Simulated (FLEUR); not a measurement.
## Magnetic state of HoAg from several starts

Aim: find out whether HoAg carries moments, and which collinear order costs least.

Calculated with FLEUR MaX-R8.1; PBE with U = 6.7 eV, J = 0.7 eV on Ho f; all-electron FLAPW, Dirac cores, scalar-relativistic bands.

### 1. Starting point

Symmetry: Pm-3m, No. 221, cubic system. Conventional cell: a = 3.600 Å, b = 3.600 Å, c = 3.600 Å, α = 90.00°, β = 90.00°, γ = 90.00°. Nearest to Ho lie 8 Ag at 3.12 Å. Ag has 8 Ho at 3.12 Å nearest. Farther neighbours are not listed.

### 2. Run 1 (ferro +)

The parallel start is the test of whether parallel moments hold. The U counters the self-interaction that shrinks the moments of a localised shell.

The file n_mmp_mat seeds the f occupations with whole cubic orbitals by Hund's first rule, so that the U acts from the first pass. inpgen writes inp.xml from crystal.txt; cutoffs, mixing, functional, smearing and local orbitals are then set in the file. The k list default-1 (kpts.xml, not shown) is a Γ-centred 6×6×6 mesh; where the ranks do not divide the number of points, some are split in two of half the weight.

inp.xml reads:

```
<?xml version="1.0" encoding="UTF-8" standalone="no"?>
<fleurInput fleurInputVersion="0.39">
   <comment>
      HoAg
   </comment>
   <calculationSetup>
      <cutoffs Kmax="3.6" Gmax="10.8" GmaxXC="10.8" numbands="0"/>
      <scfLoop itmax="130" minDistance="0.0001" maxIterBroyd="15" imix="Anderson" alpha="0.05" precondParam="0.0" spinf="2.0" sdNocoIR="T"/>
      <coreElectrons ctail="T" frcor="F" kcrel="0" coretail_lmax="0"/>
      <xcFunctional name="pbe" relativisticCorrections="F"/>
      <magnetism jspins="2"/>
      <soc l_soc="F" theta="0.0" phi="0.0" spav="F"/>
      <expertModes spex="0" secvar="F"/>
      <geometryOptimization l_f="F" forcealpha="1.0" forcemix="BFGS" epsdisp="0.00001" epsforce="0.00001"/>
      <ldaU l_linMix="F" mixParam="0.05" spinf="1.0"/>
   </calculationSetup>
   <cell>
      <bzIntegration valenceElectrons="38.0" mode="hist" fermiSmearingEnergy="0.00183747">
         <kPointListSelection listName="default-1"/>
         <xi:include xmlns:xi="http://www.w3.org/2001/XInclude" href="kpts.xml"> </xi:include>
      </bzIntegration>
      <xi:include xmlns:xi="http://www.w3.org/2001/XInclude" href="sym.xml"> </xi:include>
      <bulkLattice scale="1.0">
         <bravaisMatrix>
            <row-1>    6.8030140485599997     0.0000000000000000     0.0000000000000000</row-1>
            <row-2>    0.0000000000000000     6.8030140485599997     0.0000000000000000</row-2>
            <row-3>    0.0000000000000000     0.0000000000000000     6.8030140485599997</row-3>
         </bravaisMatrix>
      </bulkLattice>
   </cell>
   <atomSpecies>
      <species name="Holmium (H4.001" element="Ho" atomicNumber="67">
         <mtSphere radius="2.8" gridPoints="925" logIncrement="0.014"/>
         <atomicCutoffs lmax="10" lnonsphr="8"/>
         <electronConfig flipSpins="F">
            <coreConfig>(1s1/2) (2s1/2) (2p1/2) (2p3/2) (3s1/2) (3p1/2) (3p3/2) (4s1/2) (3d3/2) (3d5/2) (4p1/2) (4p3/2) (4d3/2) (4d5/2)</coreConfig>
            <valenceConfig>(5s1/2) (5p1/2) (5p3/2) (6s1/2) (4f5/2) (4f7/2)</valenceConfig>
            <stateOccupation state="(4f5/2)" spinUp="3.0" spinDown="1.7142857142857"/>
            <stateOccupation state="(4f7/2)" spinUp="4.0" spinDown="2.2857142857143"/>
         </electronConfig>
         <energyParameters s="6" p="6" d="5" f="4"/>
         <ldaU l="3" U="6.7" J="0.7" l_amf="F"/>
         <lo type="SCLO" l="0" n="5" eDeriv="0"/>
         <lo type="SCLO" l="1" n="5" eDeriv="0"/>
      </species>
      <species name="Silver (Ag)" element="Ag" atomicNumber="47">
         <mtSphere radius="2.8" gridPoints="925" logIncrement="0.014"/>
         <atomicCutoffs lmax="10" lnonsphr="8"/>
         <electronConfig flipSpins="F">
            <coreConfig>(1s1/2) (2s1/2) (2p1/2) (2p3/2) (3s1/2) (3p1/2) (3p3/2) (4s1/2) (3d3/2) (3d5/2)</coreConfig>
            <valenceConfig>(4p1/2) (4p3/2) (5s1/2) (4d3/2) (4d5/2)</valenceConfig>
            <stateOccupation state="(5s1/2)" spinUp="0.500000" spinDown="0.500000"/>
         </electronConfig>
         <energyParameters s="5" p="5" d="4" f="4"/>
         <lo type="SCLO" l="1" n="4" eDeriv="0"/>
      </species>
   </atomSpecies>
   <atomGroups>
      <atomGroup species="Holmium (H4.001">
         <relPos label="                   1">1.000/2.000 1.000/2.000 1.000/2.000</relPos>
         <force calculate="T" relaxXYZ="TTT"/>
      </atomGroup>
      <atomGroup species="Silver (Ag)">
         <relPos label="                   2">.0000000000 .0000000000 .0000000000</relPos>
         <force calculate="T" relaxXYZ="TTT"/>
      </atomGroup>
   </atomGroups>
   <output dos="F" band="F" slice="F">
      <bandDOS minEnergy="-.5*Htr" maxEnergy="0.5*Htr" sigma="0.015" storeEVData="T"/>
      <plotting iplot="0" polar="F">
         <plot TwoD="T" vec1="  1.0  0.0  0.0" vec2="  0.0  1.0  0.0" vec3="  0.0  0.0  1.0" zero="  0.0  0.0  0.0" file="plot"/>
      </plotting>
      <moessbauerParams electricFieldGradient="F" isomerShift="F" coreHyperfine="F" valenceHyperfine="F"/>
   </output>
</fleurInput>
```

crystal.txt reads:

```
HoAg
&input film=F cartesian=F /
3.60000000000  0.00000000000  0.00000000000
0.00000000000  3.60000000000  0.00000000000
0.00000000000  0.00000000000  3.60000000000
1.8897261246
1.0 1.0 1.0

2
67 0.50000000000  0.50000000000  0.50000000000 : 4.001
47 0.00000000000  0.00000000000  0.00000000000

&kpt div1=6 div2=6 div3=6 gamma=T /
```

The run is started by

```bash
$ OMP_NUM_THREADS=1 inpgen -f crystal.txt > inpgen.log  # inp.xml is then edited as shown
$ OMP_NUM_THREADS=1 mpirun -n 4 fleur_MPI > fleur.log
```

The log of the run:

```text
Welcome to FLEUR        (www.flapw.de)
      MaX-Release 8.1          (www.max-centre.eu)

 ========== k-point set info ==========
 Selected k-point list: default-1
 k-point list type: mesh
 6 x 6 x 6
 Number of k points: 20

 ------------Calculation Setup---------------------------
 Number of MPI-tasks      :            4
 Number of PE/node        :            4
 Number of OMP-threads    :            1
 k-points in parallel     :            4
 pe's per k-point         :            1
 No of k-point loops      :            5
 Eigenvalue solver        :       lapack
 Number of basis functions:          292
 Approximate size of matrices (H+S) per k-point:         0.001 GB
 --------------------------------------------------------
 Iteration:     1   Distance:      51.09390141 me/bohr^3
 Iteration:     2   Distance:      47.93276094 me/bohr^3
 Iteration:     3   Distance:      38.07339076 me/bohr^3
 Iteration:     4   Distance:     104.25663484 me/bohr^3
 Iteration:     5   Distance:      78.87971530 me/bohr^3
 Iteration:     6   Distance:      16.38302454 me/bohr^3
 Iteration:     7   Distance:       3.76561976 me/bohr^3
 Iteration:     8   Distance:       3.49017968 me/bohr^3
 Iteration:     9   Distance:       2.13553374 me/bohr^3
 Iteration:    10   Distance:       1.97831743 me/bohr^3
 Iteration:    11   Distance:       1.64927431 me/bohr^3
 Iteration:    12   Distance:       1.47654683 me/bohr^3
 Iteration:    13   Distance:       1.47491141 me/bohr^3
 Iteration:    14   Distance:       1.15343911 me/bohr^3
 Iteration:    15   Distance:       1.13068963 me/bohr^3
 Iteration:    16   Distance:       1.10296080 me/bohr^3
 Iteration:    17   Distance:       0.85900463 me/bohr^3
 Iteration:    18   Distance:       0.23637882 me/bohr^3
 Iteration:    19   Distance:       0.32654957 me/bohr^3
 Iteration:    20   Distance:       0.07322748 me/bohr^3
 Iteration:    21   Distance:       0.02521332 me/bohr^3
 Iteration:    22   Distance:       0.01459351 me/bohr^3
 Iteration:    23   Distance:       0.00241040 me/bohr^3
 Iteration:    24   Distance:       0.00315376 me/bohr^3
 Iteration:    25   Distance:       0.00022668 me/bohr^3
 Iteration:    26   Distance:       0.00004770 me/bohr^3

 ********************************************************************
 Run finished successfully
 Stop message:
   all done
 ********************************************************************

--- out.xml (last complete iteration) ---
<iteration numberForCurrentRun="   26" overallNumber="   26">
         [... left out ...]
         <bandgap value="0.0000000000" units="eV"/>
         <sumValenceSingleParticleEnergies value="-15.0096786665" units="Htr"/>
         <FermiEnergy value="0.3018934926" units="Htr"/>
         <valenceDensity>
            <mtCharges spin="1">
               <mtCharge atomType="1" total="11.5510796" s="1.1359740" p="3.0239296" d="0.4032987" f="6.9848634"/>
               <mtCharge atomType="2" total="8.2592402" s="0.3676645" p="3.2363712" d="4.6481348" f="0.0048816"/>
            </mtCharges>
            <mtCharges spin="2">
               <mtCharge atomType="1" total="7.5159143" s="1.1310015" p="3.0117237" d="0.3612507" f="3.0089537"/>
               <mtCharge atomType="2" total="8.2732586" s="0.3752024" p="3.2362273" d="4.6551912" f="0.0046632"/>
            </mtCharges>
            <spinDependentCharge spin="1" total="21.0199881" interstitial="1.2096684" mtSpheres="19.8103197"/>
            <spinDependentCharge spin="2" total="16.9800119" interstitial="1.1908390" mtSpheres="15.7891729"/>
            <totalCharge value="38.0000000000"/>
         </valenceDensity>
         [... left out ...]
         <allElectronCharges>
            <spinDependentCharge spin="1" total="59.0199881" interstitial="1.2097469" mtSpheres="57.8102412"/>
            <spinDependentCharge spin="2" total="54.9800119" interstitial="1.1909177" mtSpheres="53.7890941"/>
            <totalCharge value="113.9999999807"/>
         </allElectronCharges>
         <magneticMomentsInMTSpheres units="muBohr">
            <globalMagMoment atomType="1" vec="0.00000   0.00000   4.03517"/>
            <localMagMoment atomType="1" vec="0.00000   0.00000   4.03517"/>
            <globalMagMoment atomType="2" vec="0.00000   0.00000  -0.01402"/>
            <localMagMoment atomType="2" vec="0.00000   0.00000  -0.01402"/>
         </magneticMomentsInMTSpheres>
         <moessbauerParams unitsHFF="kG" unitsIS="e/bohr^3" unitsEFG="Htr/bohr^2">
         </moessbauerParams>
         <totalEnergy value="   -17945.9044475316" units="Htr">
            <sumOfEigenvalues value="   -10937.9204793494">
               <coreElectrons value="-10922.9108006829"/>
               <valenceElectrons value="-15.0096786665"/>
            </sumOfEigenvalues>
            <densityCoulombPotentialIntegral value="-29847.5192714045"/>
            <densityEffectivePotentialIntegral value="-30397.9106138195"/>
            <chargeDenXCDenIntegral value="-421.2964726624"/>
            <FockExchangeEnergyValence value="0.0000000000"/>
            <FockExchangeEnergyCore value="0.0000000000"/>
            <atomTypeDependentContributions atomType="1">
               <electronNucleiInteractionDifferentMTs value="15574.2665603871"/>
               <MadelungTerm value="-31.2991790766"/>
            </atomTypeDependentContributions>
            <atomTypeDependentContributions atomType="2">
               <electronNucleiInteractionDifferentMTs value="6444.4975415490"/>
               <MadelungTerm value="-11.9036620001"/>
            </atomTypeDependentContributions>
            <dftUCorrection value="-1.1284693758"/>
            <tkbTimesEntropy value="0.0002231096"/>
            <freeEnergy value="-17945.9046706412"/>
            <extrapolationTo0K value="-17945.9045590864"/>
         </totalEnergy>
         <ldaUDensityMatrix>
            <densityMatrixFor spin="1" atomType="1" uIndex="1" l="3" U="6.70000000" J="0.70000000">
               (+0.99770,+0.00000) (+0.00000,+0.00000) (+0.00000,+0.00000) (+0.00000,+0.00000) (-0.00008,+0.00000) (+0.00000,+0.00000) (+0.00000,+0.00000)
               (+0.00000,+0.00000) (+0.99818,+0.00000) (+0.00000,+0.00000) (+0.00000,+0.00000) (+0.00000,+0.00000) (-0.00038,+0.00000) (+0.00000,+0.00000)
               (+0.00000,+0.00000) (+0.00000,+0.00000) (+0.99774,+0.00000) (+0.00000,+0.00000) (+0.00000,+0.00000) (+0.00000,+0.00000) (-0.00008,+0.00000)
               (+0.00000,+0.00000) (+0.00000,+0.00000) (+0.00000,+0.00000) (+0.99763,+0.00000) (+0.00000,+0.00000) (+0.00000,+0.00000) (+0.00000,+0.00000)
               (-0.00008,+0.00000) (+0.00000,+0.00000) (+0.00000,+0.00000) (+0.00000,+0.00000) (+0.99774,+0.00000) (+0.00000,+0.00000) (+0.00000,+0.00000)
               (+0.00000,+0.00000) (-0.00038,+0.00000) (+0.00000,+0.00000) (+0.00000,+0.00000) (+0.00000,+0.00000) (+0.99818,+0.00000) (+0.00000,+0.00000)
               (+0.00000,+0.00000) (+0.00000,+0.00000) (-0.00008,+0.00000) (+0.00000,+0.00000) (+0.00000,+0.00000) (+0.00000,+0.00000) (+0.99770,+0.00000)
            </densityMatrixFor>
            <densityMatrixFor spin="2" atomType="1" uIndex="1" l="3" U="6.70000000" J="0.70000000">
               (+0.37680,+0.00000) (+0.00000,+0.00000) (+0.00000,+0.00000) (+0.00000,+0.00000) (-0.48030,+0.00000) (+0.00000,+0.00000) (+0.00000,+0.00000)
               (+0.00000,+0.00000) (+0.50047,+0.00000) (+0.00000,+0.00000) (+0.00000,+0.00000) (+0.00000,+0.00000) (+0.49639,+0.00000) (+0.00000,+0.00000)
               (+0.00000,+0.00000) (+0.00000,+0.00000) (+0.62482,+0.00000) (+0.00000,+0.00000) (+0.00000,+0.00000) (+0.00000,+0.00000) (-0.48030,+0.00000)
               (+0.00000,+0.00000) (+0.00000,+0.00000) (+0.00000,+0.00000) (+0.00476,+0.00000) (+0.00000,+0.00000) (+0.00000,+0.00000) (+0.00000,+0.00000)
               (-0.48030,+0.00000) (+0.00000,+0.00000) (+0.00000,+0.00000) (+0.00000,+0.00000) (+0.62482,+0.00000) (+0.00000,+0.00000) (+0.00000,+0.00000)
               (+0.00000,+0.00000) (+0.49639,+0.00000) (+0.00000,+0.00000) (+0.00000,+0.00000) (+0.00000,+0.00000) (+0.50047,+0.00000) (+0.00000,+0.00000)
               (+0.00000,+0.00000) (+0.00000,+0.00000) (-0.48030,+0.00000) (+0.00000,+0.00000) (+0.00000,+0.00000) (+0.00000,+0.00000) (+0.37680,+0.00000)
            </densityMatrixFor>
         </ldaUDensityMatrix>
         <ldaUDensityMatrixConvergence>
            <distance spin="1" distance="0.000000"/>
            <distance spin="2" distance="0.000000"/>
         </ldaUDensityMatrixConvergence>
         <densityConvergence units="me/bohr^3">
            <chargeDensity spin="1" distance="0.0000290323"/>
            <chargeDensity spin="2" distance="0.0000287114"/>
            <overallChargeDensity distance="0.0000325445"/>
            <spinDensity distance="0.0000477001"/>
         </densityConvergence>
      </iteration>
```

Elapsed: 16 s, on 4 MPI ranks of Arm Neoverse V2, shared host; peak memory 0.25 GiB; 64 s of CPU time.

This step gave:

```
free energy                                                       : -488332.9435 eV
program's band gap on this mesh (in a metal only a level spacing) : 0 eV
magnetization                                                     : 4.04 μB
final state                                                       : ferromagnetic
largest moment                                                    : 4.035 μB
```

After 26 cycles the largest moment stands at 4.04 μB.

(Continued in part 2 of 3.)

[Logs and program files are shortened in this print: banners, set-up blocks, solver, clock and traceback lines can be left out without a mark of their own.]

[Logs are printed without paths, hosts, clocks, repeated set-up lines and the standing remarks that a program may print on its own settings, such as how far it seeks lower states.]

[Hosts, paths, dates, database ids (printed as entryN), source tags and the programs' standing remarks are cut or masked in the printed files.]

[Where a cell is said to come from a database of computed structures, the database is the Materials Project.]
